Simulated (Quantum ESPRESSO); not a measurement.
# Bands by layer and vacuum level of monolayer T-CdI2, part 2 of 5

Aim: the bands that angle-resolved photoemission would see on monolayer T-CdI2, and the vacuum level. Spin–orbit coupling is left out of the bands unless a step names it.

Quantum ESPRESSO 7.5; DFT, PBEsol, plane waves, ultrasoft GBRV pseudopotentials, scalar-relativistic.

So far, gap on the k-mesh (eV): step 2 (the crystal that the slab is cut from) 2.31.

## 3. Relaxation

System of this step: CdI2. The cell holds 3 atoms: 2 I and 1 Cd. Cell: a = 4.244 Å, b = 4.244 Å, c = 18.419 Å, α = 90.0°, β = 90.0°, γ = 120.0°. It derives from CdI2. How the cell was made: sheets cut from a layered crystal; 1 sheet. Regions: L1, 1 atom (1 I); L2, 1 atom (1 Cd); L3, 1 atom (1 I). Vacuum lies along c.

The cut or typed positions aren't at rest, and spectra shift with geometry, so the relaxation comes first. A dispersion term is on.

Input file relax.in:

```
&control
  calculation = 'relax'
  prefix = 'pes'
  outdir = './tmp'
  pseudo_dir = './pp'
  tprnfor = .true.
  nstep = 45
  forc_conv_thr = 0.00117
/
&system
  ibrav = 0
  nat = 3
  ntyp = 2
  ecutwfc = 40.0
  ecutrho = 200.0
  occupations = 'smearing'
  nbnd = 21
  smearing = 'fd'
  degauss = 0.00147
  vdw_corr = 'dft-d3'
  dftd3_version = 4
/
&electrons
  conv_thr = 1.8e-08
  mixing_beta = 0.3
  electron_maxstep = 120
  mixing_mode = 'local-TF'
/
&ions
/
ATOMIC_SPECIES
I 126.9045 i_pbesol_v1.uspp.F.UPF
Cd 112.4140 cd_pbesol_v1.uspp.F.UPF
CELL_PARAMETERS angstrom
 4.244000000 0.000000000 0.000000000
 -2.122000000 3.675411814 0.000000000
 0.000000000 0.000000000 18.418525600
ATOMIC_POSITIONS crystal
I 0.333333333 0.666666667 0.592801283
Cd 0.000000000 0.000000000 0.500000000
I 0.666666667 0.333333333 0.407198717
K_POINTS automatic
6 6 1 0 0 0
```

Command:

```
$ OMP_NUM_THREADS=1 mpirun -n 4 pw.x -nk 4 -in relax.in > relax.out
```

Output:

```text
[banner, memory and clock lines left out]
Program PWSCF v.7.5 starts

          URL

     Message from routine setup:
     using ibrav=0 with symmetry is DISCOURAGED, use correct ibrav instead

     G-vector sticks info

     bravais-lattice index     =            0
     lattice parameter (alat)  =       8.0200  a.u.
     unit-cell volume          =    1938.7993 (a.u.)^3
     number of atoms/cell      =            3
     number of atomic types    =            2
     number of electrons       =        26.00
     number of Kohn-Sham states=           21
     kinetic-energy cutoff     =      40.0000  Ry
     charge density cutoff     =     200.0000  Ry
     scf convergence threshold =      1.8E-08
     mixing beta               =       0.3000
     number of iterations used =            8  local-TF  mixing
     energy convergence thresh.=      1.0E-04
     force convergence thresh. =      1.2E-03
     Exchange-correlation= SLA  PW   PSX  PSC
                           (   1   4  10   8   0   0   0)
     nstep                     =           45

     celldm(1)=   8.019998  celldm(2)=   0.000000  celldm(3)=   0.000000
     celldm(4)=   0.000000  celldm(5)=   0.000000  celldm(6)=   0.000000

     crystal axes: (cart. coord. in units of alat)
               a(1) = (   1.000000   0.000000   0.000000 )
               a(2) = (  -0.500000   0.866025   0.000000 )
               a(3) = (   0.000000   0.000000   4.339898 )

     reciprocal axes: (cart. coord. in units 2 pi/alat)
               b(1) = (  1.000000  0.577350 -0.000000 )
               b(2) = (  0.000000  1.154701  0.000000 )
               b(3) = (  0.000000 -0.000000  0.230420 )

     PseudoPot. # 1 for I  read from file:
     ./pp/i_pbesol_v1.uspp.F.UPF
     Pseudo is Ultrasoft + core correction, Zval =  7.0
     Generated by new atomic code, or converted to UPF format
     Using radial grid of  893 points,  6 beta functions with:
                l(1) =   0
                l(2) =   0
                l(3) =   1
                l(4) =   1
                l(5) =   2
                l(6) =   2
     Q(r) pseudized with  8 coefficients,  rinner =    1.500   1.500   1.500
                                                       1.500   1.500

     PseudoPot. # 2 for Cd read from file:
     ./pp/cd_pbesol_v1.uspp.F.UPF
     Pseudo is Ultrasoft + core correction, Zval = 12.0
     Generated by new atomic code, or converted to UPF format
     Using radial grid of  889 points,  6 beta functions with:
                l(1) =   0
                l(2) =   0
                l(3) =   1
                l(4) =   1
                l(5) =   2
                l(6) =   2
     Q(r) pseudized with  6 coefficients,  rinner =    1.000   1.000   1.000
                                                       1.000   1.000

     atomic species   valence    mass     pseudopotential
     I                 7.00   126.90450     I ( 1.00)
     Cd               12.00   112.41400     Cd( 1.00)

     12 Sym. Ops., with inversion, found

   Cartesian axes

     site n.     atom                  positions (alat units)
         1        I      tau(   1) = (  -0.0000000   0.5773503   2.5726969  )
         2        Cd     tau(   2) = (   0.0000000   0.0000000   2.1699488  )
         3        I      tau(   3) = (   0.5000000   0.2886751   1.7672008  )

     DFT-D3 Dispersion Correction (3-body terms):
       Reference C6 values for interpolation:

         atom   Coordination number   C6
         Cd         0.000           936.38
         Cd         1.954           526.90
         I          0.000           703.93
         I          0.997           717.00

       Values used:

         atom   Coordination number  R0_AB[au]  C6      C8
         I          3.300            3.532    717.00  65856.01
         Cd         5.592            3.271    526.90  49267.81
         I          3.300            3.532    717.00  65856.01

         Molecular C6 ( Ry / a.u.^6 ) =      5848.14

     number of k points=     7  Fermi-Dirac smearing, width (Ry)=  0.0015
                       cart. coord. in units 2pi/alat
        k(    1) = (   0.0000000   0.0000000   0.0000000), wk =   0.0555556
        k(    2) = (   0.0000000   0.1924501   0.0000000), wk =   0.3333333
        k(    3) = (   0.0000000   0.3849002   0.0000000), wk =   0.3333333
        k(    4) = (   0.0000000  -0.5773503   0.0000000), wk =   0.1666667
        k(    5) = (   0.1666667   0.2886751   0.0000000), wk =   0.3333333
        k(    6) = (   0.1666667   0.4811252   0.0000000), wk =   0.6666667
        k(    7) = (   0.3333333   0.5773503   0.0000000), wk =   0.1111111

     Dense  grid:    92509 G-vectors     FFT dimensions: (  40,  40, 160)

     Smooth grid:    66063 G-vectors     FFT dimensions: (  36,  36, 144)

     Check: negative core charge=   -0.000002

     Initial potential from superposition of free atoms

     starting charge      25.4998, renormalised to      26.0000

     negative rho (up, down):  2.114E-02 0.000E+00
     Starting wfcs are   17 randomized atomic wfcs +    4 random wfcs

     per-process dynamical memory:    72.8 Mb

     Self-consistent Calculation

     iteration #  1     ecut=    40.00 Ry     beta= 0.30
     Davidson diagonalization with overlap
     ethr =  1.00E-02,  avg # of iterations =  8.7

     Threshold (ethr) on eigenvalues was too large:
     Diagonalizing with lowered threshold

     Davidson diagonalization with overlap
     ethr =  1.00E-04,  avg # of iterations =  6.4

     negative rho (up, down):  2.058E-02 0.000E+00

     total energy              =    -244.91211129 Ry
     estimated scf accuracy    <       0.02890476 Ry

     iteration #  2     ecut=    40.00 Ry     beta= 0.30
     Davidson diagonalization with overlap
     ethr =  1.11E-04,  avg # of iterations =  1.0

     negative rho (up, down):  1.991E-02 0.000E+00

     total energy              =    -244.90422896 Ry
     estimated scf accuracy    <       0.01837851 Ry

     iteration #  3     ecut=    40.00 Ry     beta= 0.30
     Davidson diagonalization with overlap
     ethr =  7.07E-05,  avg # of iterations =  2.0

     negative rho (up, down):  2.043E-02 0.000E+00

     total energy              =    -244.90718286 Ry
     estimated scf accuracy    <       0.00061473 Ry

     iteration #  4     ecut=    40.00 Ry     beta= 0.30
     Davidson diagonalization with overlap
     ethr =  2.36E-06,  avg # of iterations =  7.4

     negative rho (up, down):  2.100E-02 0.000E+00

     total energy              =    -244.90715412 Ry
     estimated scf accuracy    <       0.00026736 Ry

     iteration #  5     ecut=    40.00 Ry     beta= 0.30
[...]
k = 0.1667 0.4811 0.0000 (  8297 PWs)   bands (ev):

[...]
k = 0.3333 0.5774 0.0000 (  8268 PWs)   bands (ev):

[...]
5.1316   5.3511   5.7262   5.8589   5.8589

     the Fermi energy is    -1.6594 ev

!    total energy              =    -244.90735781 Ry
[...]
smearing contrib. (-TS)   =       0.00000000 Ry
     internal energy E=F+TS    =    -244.90735781 Ry

     The total energy is F=E-TS. E is the sum of the following terms:
     one-electron contribution =    -522.68842397 Ry
     hartree contribution      =     271.71951628 Ry
     xc contribution           =    -134.81198494 Ry
     ewald contribution        =     140.91898827 Ry
     DFT-D3 Dispersion         =      -0.04545345 Ry

     convergence has been achieved in   7 iterations

[...]
Forces acting on atoms (cartesian axes, Ry/au):

     atom    1 type  1   force =     0.00000000    0.00000000   -0.00160564
     atom    2 type  2   force =    -0.00000000    0.00000000    0.00000000
     atom    3 type  1   force =     0.00000000    0.00000000    0.00160564

     Total force =     0.002271     Total SCF correction =     0.000011
     Energy error            =      4.8E-05 Ry
     Gradient error          =      1.6E-03 Ry/Bohr

     number of scf cycles    =   5
     number of bfgs steps    =   4

     energy             old  =    -244.9073095027 Ry
     energy             new  =    -244.9073578129 Ry

     CASE: energy            _new < energy            _old

     new trust radius        =       0.0153589986 bohr
     new conv_thr            =       0.0000000002 Ry

ATOMIC_POSITIONS (crystal)
I                0.3333333330        0.6666666670        0.5915614774
Cd              -0.0000000000        0.0000000000        0.5000000000
I                0.6666666670        0.3333333330        0.4084385226

     XML data file
     NEW-OLD atomic charge density approx. for the potential

     Check: negative core charge=   -0.000002

[...]
per-process dynamical memory:    78.3 Mb

     Self-consistent Calculation

     iteration #  1     ecut=    40.00 Ry     beta= 0.30
[...]
Threshold (ethr) on eigenvalues was too large:
     Diagonalizing with lowered threshold

     Davidson diagonalization with overlap
     ethr =  1.05E-08,  avg # of iterations =  5.0

[...]
total energy              =    -244.90738400 Ry
     estimated scf accuracy    <       0.00000300 Ry

     iteration #  2     ecut=    40.00 Ry     beta= 0.30
     Davidson diagonalization with overlap
     ethr =  1.15E-08,  avg # of iterations =  1.0

     negative rho (up, down):  2.096E-02 0.000E+00

     total energy              =    -244.90738330 Ry
     estimated scf accuracy    <       0.00000189 Ry

     iteration #  3     ecut=    40.00 Ry     beta= 0.30
     Davidson diagonalization with overlap
     ethr =  7.28E-09,  avg # of iterations =  1.7

     negative rho (up, down):  2.096E-02 0.000E+00

     total energy              =    -244.90738347 Ry
     estimated scf accuracy    <       0.00000007 Ry

     iteration #  4     ecut=    40.00 Ry     beta= 0.30
     Davidson diagonalization with overlap
     ethr =  2.69E-10,  avg # of iterations =  2.0

     negative rho (up, down):  2.096E-02 0.000E+00

     total energy              =    -244.90738347 Ry
     estimated scf accuracy    <          7.8E-09 Ry

     iteration #  5     ecut=    40.00 Ry     beta= 0.30
     Davidson diagonalization with overlap
     ethr =  3.02E-11,  avg # of iterations =  2.0

     negative rho (up, down):  2.096E-02 0.000E+00

     total energy              =    -244.90738348 Ry
     estimated scf accuracy    <          1.8E-09 Ry

     iteration #  6     ecut=    40.00 Ry     beta= 0.30
     Davidson diagonalization with overlap
     ethr =  6.92E-12,  avg # of iterations =  2.0

     negative rho (up, down):  2.096E-02 0.000E+00

     total energy              =    -244.90738348 Ry
     estimated scf accuracy    <          4.2E-10 Ry

     iteration #  7     ecut=    40.00 Ry     beta= 0.30
     Davidson diagonalization with overlap
     ethr =  1.63E-12,  avg # of iterations =  3.7

     negative rho (up, down):  2.095E-02 0.000E+00

     total energy              =    -244.90738348 Ry
     estimated scf accuracy    <          3.0E-10 Ry

     iteration #  8     ecut=    40.00 Ry     beta= 0.30
     Davidson diagonalization with overlap
     ethr =  1.15E-12,  avg # of iterations =  2.0

     negative rho (up, down):  2.095E-02 0.000E+00

     End of self-consistent calculation

          k = 0.0000 0.0000 0.0000 (  8171 PWs)   bands (ev):

[...]
3.4005   3.6895   3.6895   4.2769   5.4095

          k = 0.0000 0.1925 0.0000 (  8254 PWs)   bands (ev):

[...]
3.5588   3.7545   4.1150   4.7630   5.1326

          k = 0.0000 0.3849 0.0000 (  8286 PWs)   bands (ev):

[...]
4.2563   4.4811   4.4822   4.9025   5.3436

          k = 0.0000-0.5774 0.0000 (  8294 PWs)   bands (ev):

   -13.9546 -13.9154  -9.9594  -9.8879  -9.7726  -9.7186  -9.6099  -6.4277
    -5.4875  -4.0521  -3.9393  -2.9450  -2.7048  -0.0385   2.5293   3.7773
     3.8259   4.4508   5.6796   5.6988   5.9724

          k = 0.1667 0.2887 0.0000 (  8270 PWs)   bands (ev):

   -14.2197 -13.9340  -9.9538  -9.8615  -9.8105  -9.7713  -9.7578  -5.9820
    -4.5008  -4.2682  -3.4170  -3.0858  -2.8520   0.9005   3.2908   3.3093
     3.8926   4.2345   4.6291   4.8926   5.1199

          k = 0.1667 0.4811 0.0000 (  8297 PWs)   bands (ev):

   -13.9750 -13.8982  -9.9175  -9.8540  -9.7748  -9.7375  -9.6707  -6.3042
    -5.2115  -4.4515  -4.0426  -3.1586  -2.8658   0.5138   3.2850   3.7421
     4.2999   4.4215   5.1413   5.7342   5.9943

          k = 0.3333 0.5774 0.0000 (  8268 PWs)   bands (ev):

   -13.8881 -13.8881  -9.8261  -9.8261  -9.7556  -9.7402  -9.7402  -6.3172
    -4.9196  -4.9196  -4.5937  -3.0870  -3.0870   0.6748   3.6731   3.6731
     5.1511   5.3376   5.7222   5.8537   5.8537

     the Fermi energy is    -1.6645 ev

!    total energy              =    -244.90738348 Ry
     estimated scf accuracy    <          1.1E-10 Ry
     smearing contrib. (-TS)   =       0.00000000 Ry
     internal energy E=F+TS    =    -244.90738348 Ry

     The total energy is F=E-TS. E is the sum of the following terms:
     one-electron contribution =    -523.88816857 Ry
     hartree contribution      =     272.31775780 Ry
     xc contribution           =    -134.81744683 Ry
     ewald contribution        =     141.52598916 Ry
     DFT-D3 Dispersion         =      -0.04551503 Ry

     convergence has been achieved in   8 iterations

     negative rho (up, down):  2.095E-02 0.000E+00

     Forces acting on atoms (cartesian axes, Ry/au):

     atom    1 type  1   force =     0.00000000    0.00000000    0.00002466
     atom    2 type  2   force =     0.00000000    0.00000000    0.00000000
     atom    3 type  1   force =    -0.00000000   -0.00000000   -0.00002466

     Total force =     0.000035     Total SCF correction =     0.000012
     SCF correction compared to forces is large: reduce conv_thr to get better values
     Energy error            =      2.6E-05 Ry
     Gradient error          =      2.5E-05 Ry/Bohr

     bfgs converged in   6 scf cycles and   5 bfgs steps
     (criteria: energy <  1.0E-04 Ry, force <  1.2E-03 Ry/Bohr)

     End of BFGS Geometry Optimization

     Final energy             =    -244.9073834795 Ry

     File ./tmp/pes.bfgs deleted, as requested
Begin final coordinates

ATOMIC_POSITIONS (crystal)
I                0.3333333330        0.6666666670        0.5915614774
Cd              -0.0000000000        0.0000000000        0.5000000000
I                0.6666666670        0.3333333330        0.4084385226
End final coordinates

     XML data file, charge density, pseudopotentials, collected wavefunctions

                                        0.00s GPU  (     365 calls)
```

Wall time 3.4 min (4 MPI ranks of Intel Xeon at 2.50GHz (Skylake/Cascade Lake), shared host).

The steps of the relaxation:

```tsv
step	energy less that of the first step (eV)	largest force (eV/Å)
1	0.0000	0.1148
2	-0.0005	0.1036
3	-0.0010	0.0906
4	-0.0017	0.0710
5	-0.0023	0.0413
6	-0.0027	0.0006
```

The atoms that moved most (Å):

```tsv
atom	dx	dy	dz	length
I1	0.000	0.000	-0.023	0.023
I3	0.000	0.000	0.023	0.023
```

Final coordinates:

```cif
data_structure
_symmetry_space_group_name_H-M 'P 1'
_symmetry_Int_Tables_number 1
_cell_length_a 4.2440
_cell_length_b 4.2440
_cell_length_c 18.4185
_cell_angle_alpha 90.000
_cell_angle_beta 90.000
_cell_angle_gamma 120.000
_cell_volume 287.30
loop_
_atom_site_label
_atom_site_type_symbol
_atom_site_fract_x
_atom_site_fract_y
_atom_site_fract_z
_atom_site_occupancy
I1 I 0.33333 0.66667 0.59156 1
Cd2 Cd 0.00000 0.00000 0.50000 1
I3 I 0.66667 0.33333 0.40844 1
```

Numbers from this step:

* free energy: -3332.1347 eV
* Fermi energy: -1.665 eV
* gap on the k-mesh: 2.482 eV

The relaxation ends 0.9 meV an atom lower, with a largest force of 6.3e-4 eV/Å.

(Part 2 of 5 ends here.)

[Logs are printed without paths, hosts, clocks, repeated set-up lines and the standing remarks that a program may print on its own settings, such as how far it seeks lower states.]

[Hosts, paths, dates, database ids (printed as entryN), source tags and the programs' standing remarks are cut or masked in the printed files.]

[Maps of the electrostatic potential energy from the unnamed code leave out the sawtooth potential of an applied field or a dipole correction, so their vacuum need not be flat; work functions include it.]
